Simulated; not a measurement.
# Charge state +1 of V_Sr-H2 in SrO (Fm-3m), part 2 of 2

How does the lattice of SrO (Fm-3m) respond to V_Sr-H2 at charge +1, and which states lie at the filling edge? The model is a cell of 54 host atoms with 1 Sr taken out and 2 H put in.

Plane-wave PAW DFT, r2SCAN; relaxation and single points of a defect supercell at fixed charge in a uniform background.

So far: The structure; Relaxation, r2SCAN.

## 2. Relaxation, r2SCAN (continued)

Level of this step: plane-wave PAW DFT, r2SCAN; relaxation of all atoms of a defect supercell at fixed charge in a uniform background; PAW set soft_1.

The steps of the relaxation:

| step | energy less that of the first step (eV) | largest force component (eV/Å) |
| --- | --- | --- |
| 1 | 0.0000 | 2.2001 |
| 2 | -0.6180 | 1.3530 |
| 3 | -1.1466 | 0.3606 |
| 4 | -1.2290 | 0.0545 |
| 5 | -1.2299 | 0.0587 |
| 6 | -1.2319 | 0.0343 |
| 7 | -1.2326 | 0.0288 |
| 8 | -1.2327 | 0.0126 |

The atoms that moved most (Å, from the sites as typed, ahead of the random displacement, the mean shift of all atoms taken out):

| atom | dx | dy | dz | length |
| --- | --- | --- | --- | --- |
| O35 | 0.204 | 0.025 | 0.026 | 0.207 |
| O45 | -0.186 | 0.026 | 0.025 | 0.189 |
| O29 | 0.003 | 0.036 | -0.183 | 0.186 |
| O33 | 0.003 | -0.182 | 0.036 | 0.186 |
| Sr44 | -0.002 | 0.093 | 0.093 | 0.131 |
| Sr9 | -0.002 | 0.091 | 0.091 | 0.128 |
| Sr11 | -0.062 | 0.019 | 0.064 | 0.091 |
| Sr15 | -0.062 | 0.063 | 0.019 | 0.091 |

The largest force component ends at 0.0126 eV/Å, within the tolerance of 0.02 eV/Å. The energy fell by 1.23 eV, counted from the randomly displaced start.

Neighbours of the ideal centre at the end:

| atom | distance (Å) |
| --- | --- |
| H55 | 1.575 |
| H54 | 1.581 |
| O51 | 2.538 |
| O47 | 2.542 |
| O33 | 2.764 |
| O45 | 2.769 |
| O29 | 2.769 |
| O35 | 2.781 |

Neighbours of the added atoms: H54: O47 0.97, H55 2.35, Sr23 2.75 Å; H55: O51 0.97, H54 2.35, Sr30 2.75 Å.

## 3. Levels and charges at this geometry

The relaxed structure is kept and the sampling changed to a 2×2×2 shifted mesh. This run also reports how far each state near the gap is spread, and the spin density at the nuclei.

The sampling is now a 2×2×2 shifted mesh.

File qp1_M1.point/input.yaml:

```yaml
crystal:
  checkpoint: "../qp1_M1.relax.run"
  host: checkpoint
total_charge: 1
basis:
  ecutwfc: 500
  xc_grid: 2
hamiltonian:
  xc: r2scan
  pseudopotentials: { kind: paw, paw: { folder: soft_1 } }
kpoints:
  mp_grid: { grid: [2, 2, 2], shift: [0.5, 0.5, 0.5] }
magnetization:
  spin_polarized: true
  initial_magnetization: 1
  spin_locking: { lock_magnetization: hard }
scf:
  occupations: { method: fermi_dirac, width: 0.01 }
  max_iter: 80
output:
  forces: true
  eigenvalues: true
  charged_corrections:
    epsilon: 3.86
    static_epsilon: 21.43
    defect_position: [0.5, 0.5, 0.5]
  eigenstates: { localisation: true }
  populations: true
  efg: {}
checkpoint:
  read: "../qp1_M1.relax.run"
  write: "../qp1_M1.point.run"
  compress: false
  write_wavefunctions: false
  write_every: 100000
```

Launch:

```sh
$ dft run input.yaml --threads 4 --pin off --max-ram 15073MiB --backend cpu --events-out ev --progress --plain --runs-dir out
```

Numbers of over 12 decimals in the logs are rounded to 6 here.

Log:

```text
[...]
crystal.checkpoint: the structure is that of <dir>, a `relax` run, at its step 8: its result, under r2scan at a charge of 1 e; 55 atoms read, 0 with a starting moment; crystal.structure_sha256 for this input is
Sr: output.efg is read without spin–orbit coupling, which moves field gradients at and beside such atoms by some per cent and up to a factor of two; PAW files take it under magnetization.noncollinear and magnetization.spin_orbit
[...]
Crystal: 55 atoms, lattice volume = 927.516 Å³
Basis set: ecut = 500 eV, 23505 PW (Γ), exchange–correlation on 160×160×160 points (8 copies of the dense FFT grid, shifted against one another)
Bands: 267, of which v1, the nominal top of the filled ones, is band 212 counted from 1 (211 counted from 0)
Symmetry: 1 space group operations
[...]
k-points: 4 of 8 (time reversal used)
[...]
Stability of the state it starts from, as read at its close in the collinear treatment: not read, because the mixer in use, unlike msr1, does not test its closes by its own steps (another_mixer); its run was given moments
Starting moments: Σ|m| = 1 μB on 55 of 55 sites; this step starts from the density that it was given
[...]
SCF iter  24: F=-107911.591777 eV  HF=-107911.591777 eV  |F-HF|=7.97e-9  |Δ(HF+E_count)|=   1.66e-8  Δρ=4.53e-7 (↑3.09e-7 ↓4.53e-7)  dr2=6.68e-9  dr2_τ=6.68e-11  dr2_m=2.83e-10  M=1.000 μB ∫|m|=1.204 μB  ethr=4.09e-12  ⟨swp⟩=5.0  Hψ=5734  notcnv=0
SCF 1 converged in 24 iterations: F = -107911.591777 eV  dr2 = 6.68e-9
[...]
this state was not tested for a lower state beside it, because the mixer in use, unlike msr1, does not test its closes by its own steps (another_mixer; see scf.mixing.algorithm and scf.lower_state_search)
SCF converged after 24 iterations
Magnetization: 1.0000 μB (212.0000 up, 211.0000 down)
Absolute magnetization: 1.2025 μB (∫|ρ↑−ρ↓|, with the PAW one-centre terms)
[...]
Per-site moments (μB) at R_I (Å): [(-0.000350955, 1.063446), (0.118391, 1.039771), (-0.000315756, 1.063037), [... 52 left out ...]
Free energy (F): -107911.591777 eV
[...]
Internal energy: -107911.586696 eV  (E = F + TS)
E sigma→0 (E₀):  -107911.589236 eV
Entropy (-TS):   -0.005082 eV (-0.092 meV/atom)
Fermi energy:    7.134279 (↑ 9.219073, ↓ 7.134107) eV
[...]
--- Forces (eV/Å), atoms counted from 1 ---
  atom   1  Sr    -0.00310831    -0.01548490    -0.01420564
  atom   2  O     -0.05889236     0.01319239     0.01686939
  [... 6 atoms left out ...]
  atom   9  Sr     0.00666421     0.00199540     0.00182476
  [... 5 atoms left out ...]
  atom  15  Sr     0.01112954    -0.02179728    -0.00325144
  [... 13 atoms left out ...]
  atom  29  O     -0.01663116     0.00724872     0.00379831
  [... 3 atoms left out ...]
  atom  33  O     -0.01666984     0.00186346     0.00782709
  [... 1 atom left out ...]
  atom  35  O     -0.02802884     0.00127241    -0.00067769
  [... 9 atoms left out ...]
  atom  45  O      0.00282041    -0.00560228    -0.00500206
  [... 1 atom left out ...]
  atom  47  O      0.00065800    -0.00154686    -0.00005185
  [... 3 atoms left out ...]
  atom  51  O      0.00038079     0.00073413    -0.00576326
  [... 2 atoms left out ...]
  atom  54  H     -0.00086811    -0.00081608     0.00071001
  atom  55  H     -0.00003907    -0.00050680     0.00438750
  max |Σ_I F_I| component: 9.76e-3 eV/Å
--- PAW observables at the nuclei: V_zz in 10²¹ V/m², potentials from the cell's mean, atoms counted from 1 ---
  [... 16 lines on atoms farther from the defect left out ...]
  atom   9  Sr V_zz =    +2.823431   η = 0.1518   by run symmetry: allowed
            electrostatic potential = -5510.819417 V   contact ρ = 414135.447241 e/Å³   contact ρ_s (e/Å³): all electrons -0.060776, valence -0.059295
  [... 10 lines on atoms farther from the defect left out ...]
  atom  15  Sr V_zz =    +2.290999   η = 0.4084   by run symmetry: allowed
[...]
atom  29  O  V_zz =    +2.368885   η = 0.1459   by run symmetry: allowed
[...]
atom  33  O  V_zz =    +2.388823   η = 0.1441   by run symmetry: allowed
[...]
atom  35  O  V_zz =    +4.484260   η = 0.0345   by run symmetry: allowed
[...]
atom  45  O  V_zz =    +6.286933   η = 0.0049   by run symmetry: allowed
[...]
atom  47  O  V_zz =   +14.167263   η = 0.0110   by run symmetry: allowed
[...]
atom  51  O  V_zz =   +14.169025   η = 0.0111   by run symmetry: allowed
[...]
atom  54  H  V_zz =    +4.348956   η = 0.0085   by run symmetry: allowed
[...]
atom  55  H  V_zz =    +4.346044   η = 0.0084   by run symmetry: allowed
[...]
--- Charged-cell corrections in eV (Makov–Payne, q = +1.000 e, ε = 3.860 of the electrons, 21.430 with the ions) ---
[...]
E_corr1          = +0.552417  (monopole, q²α_M/2εL)
  F Makov-Payne    = n/a  (the rows are of the electrons' constant alone; dft place-levels tells what screens the charge)
[...]
--- Band table (eV; the first three rows and the last of 8) ---
[...]
[... further k-points left out ...]
--- Löwdin populations: 55 sites ---
  site symbol       q [e]    m [muB]
     0     Sr      8.3295    -0.0005
     1      O      7.3168     0.1248
  [... 6 atoms left out ...]
     8     Sr      8.3221    -0.0017
  [... 5 atoms left out ...]
    14     Sr      8.3224    -0.0026
  [... 13 atoms left out ...]
    28      O      7.3198     0.1130
  [... 3 atoms left out ...]
    32      O      7.3194     0.1137
  [... 1 atom left out ...]
    34      O      7.2810     0.1867
  [... 9 atoms left out ...]
    44      O      7.2494     0.2430
  [... 1 atom left out ...]
    46      O      7.0666     0.0002
  [... 3 atoms left out ...]
    50      O      7.0666     0.0002
  [... 2 atoms left out ...]
    53      H      0.6501    -0.0014
    54      H      0.6501    -0.0014
  spilling = 0.017510 (of n_electrons = 423.000000)
```

It took 8.1 min on 4 threads of Arm Neoverse V1, shared host; peak memory 6.4 GiB; 31 min of CPU time.

In the SCF lines HF is the Harris–Foulkes energy and dr2 the Hartree energy of the density residual, in eV; the loop may stop once dr2 is under the threshold and the program's other checks hold. Hψ counts applications of the Hamiltonian.

Under r2SCAN at a 2×2×2 shifted mesh the largest force component on this structure is 0.06 eV/Å.

States next to the filling edge at the first k-point, on the run's own zero (eigenstates.tsv). The participation number counts the atoms that a state is spread over, of 55; bands count from 0.

| spin | band | energy (eV) | occupation | participation | largest share on | share |
| --- | --- | --- | --- | --- | --- | --- |
| down | 205 | 7.028 | 1.00 | 20.0 | O27 | 0.10 |
| down | 206 | 7.029 | 1.00 | 24.4 | O29 | 0.08 |
| down | 207 | 7.043 | 1.00 | 24.4 | O33 | 0.07 |
| down | 208 | 7.083 | 0.99 | 11.0 | O29 | 0.19 |
| down | 209 | 7.103 | 0.96 | 17.2 | O27 | 0.12 |
| down | 210 | 7.131 | 0.58 | 23.2 | O33 | 0.07 |
| down | 211 | 7.193 | 0.00 | 9.3 | O45 | 0.21 |
| down | 212 | 11.577 | 0.00 | 50.0 | H54 | 0.03 |
| down | 213 | 11.591 | 0.00 | 48.6 | Sr1 | 0.03 |
| down | 214 | 11.614 | 0.00 | 47.2 | Sr34 | 0.04 |
| down | 215 | 11.638 | 0.00 | 27.0 | H54 | 0.11 |
| up | 206 | 6.971 | 1.00 | 19.8 | O53 | 0.12 |
| up | 207 | 6.991 | 1.00 | 21.6 | O22 | 0.08 |
| up | 208 | 7.000 | 1.00 | 15.5 | O18 | 0.12 |
| up | 209 | 7.003 | 1.00 | 22.0 | O10 | 0.08 |
| up | 210 | 7.080 | 1.00 | 16.0 | O27 | 0.12 |
| up | 211 | 7.082 | 1.00 | 19.5 | O27 | 0.09 |
| up | 212 | 11.570 | 0.00 | 41.0 | H54 | 0.07 |
| up | 213 | 11.589 | 0.00 | 48.6 | Sr34 | 0.03 |
| up | 214 | 11.614 | 0.00 | 47.2 | Sr34 | 0.04 |
| up | 215 | 11.618 | 0.00 | 37.8 | H54 | 0.08 |
| up | 216 | 12.074 | 0.00 | 45.2 | Sr40 | 0.04 |

Valence electrons by atom (Löwdin), nearest atoms first, with the excess over far atoms of the same element, which can also hold differences between inequivalent host sites (the log counts sites from 0):

| atom | distance from the centre (Å) | electrons | excess |
| --- | --- | --- | --- |
| H55 | 1.58 | 0.650 | - |
| H54 | 1.58 | 0.650 | - |
| O51 | 2.54 | 7.067 | -0.291 |
| O47 | 2.54 | 7.067 | -0.291 |
| O33 | 2.76 | 7.319 | -0.038 |
| O45 | 2.77 | 7.249 | -0.109 |
| O29 | 2.77 | 7.320 | -0.038 |
| O35 | 2.78 | 7.281 | -0.077 |

The largest moments in the atoms' spheres: O45 0.22, O35 0.17, O2 0.12, O33 0.10, O29 0.10, O39 0.04 μB.

Isotropic hyperfine couplings from the contact spin densities (Fermi contact term with core polarisation, no dipolar part), the largest:

| atom | isotope | distance from the centre (Å) | contact spin density (e/Å³) | A (MHz) |
| --- | --- | --- | --- | --- |
| O45 | 17O | 2.77 | 0.204 | -18.3 |
| O35 | 17O | 2.78 | 0.154 | -13.8 |
| O2 | 17O | 7.67 | 0.111 | -9.9 |
| O33 | 17O | 2.76 | 0.0925 | -8.3 |
| O29 | 17O | 2.77 | 0.0918 | -8.2 |
| Sr36 | 87Sr | 5.20 | -0.143 | 4.1 |
| Sr25 | 87Sr | 3.58 | -0.126 | 3.6 |
| Sr21 | 87Sr | 3.58 | -0.126 | 3.6 |
| Sr17 | 87Sr | 5.19 | -0.113 | 3.3 |
| Sr15 | 87Sr | 3.56 | -0.112 | 3.2 |

From the caveats of place-levels on the r2SCAN run of this state at a 2×2×2 shifted mesh, each cut to its opening words:

- charge +1 (1 μB): it parts from the run at its places by a charge that spreads by about 2.9 Å along one vector (1.5 Å or more is wide), by its potential at epsilon 3.86, taken [...]
- charge +1 (1 μB): a band-filling correction moves a carrier to the host's band edge, which changes its energy by -0.047 eV
- charge +1 (1 μB): its alignment with the host at atomic sites is doubtful: the cell is too small to show whether the defect's potential has decayed: take a larger one
- charge +1 (1 μB): flagged: stability check not made

## 4. Outcome

- charge: +1
- total moment: 1.00 μB, locked in the input
- energy gained in the first finished relaxation of this state as set up: 1.23 eV, from the start as set up
- largest displacement from the places given at the start: 0.21 Å
- atoms nearest to the centre: H 1.58, H 1.58, O 2.54, O 2.54, O 2.76, O 2.77, O 2.77, O 2.78 Å
- states at the filling edge: filled in part
- largest moment in an atom's sphere: 0.22 μB on O45

**Reading.** At charge +1 the cell relaxes by 1.23 eV from its start (a figure that depends in part on that start) in its first finished relaxation; after the last one (r2SCAN) atoms stand up to 0.21 Å from the places given at the start. place-levels (r2SCAN) holds charge +1 at 1 μB, and puts (+1/0) at 0.00 eV (with band filling) above the valence top, with a gap of 3.80 eV. The energy fell by 1.233 eV from the randomly displaced start; against the sites as typed, O35 ends farthest off, by 0.21 Å, once the mean shift is taken out. Against a neutral run at the same places, place-levels reads the difference in charge as wide (2.94 Å where it is widest against the cell, wide from 1.55 Å); the carrier so read can be that of either run. Under r2SCAN at a 2×2×2 shifted mesh, some levels at the filling edge are filled in part, under a smearing of 0.01 eV. Under r2SCAN at a 2×2×2 shifted mesh, the place-levels run that reads this state adds a band-filling term of -0.05 eV, which it does where it finds carriers beyond a band edge of the host. What this leaves open: r2SCAN makes the gap too small and tends to spread out bound carriers.

[Logs are printed without paths, hosts, clocks, repeated set-up lines and the standing remarks that a program may print on its own settings, such as how far it seeks lower states.]

[Hosts, paths, dates, database ids (printed as entryN), source tags and the programs' standing remarks are cut or masked in the printed files.]

[A defect's name tells the site on which it was built; relaxed atoms can leave that site.]

[For some hosts the program warned that the k-mesh of the response run may be too coarse for force constants and the static dielectric constant; such warnings are not shown here.]
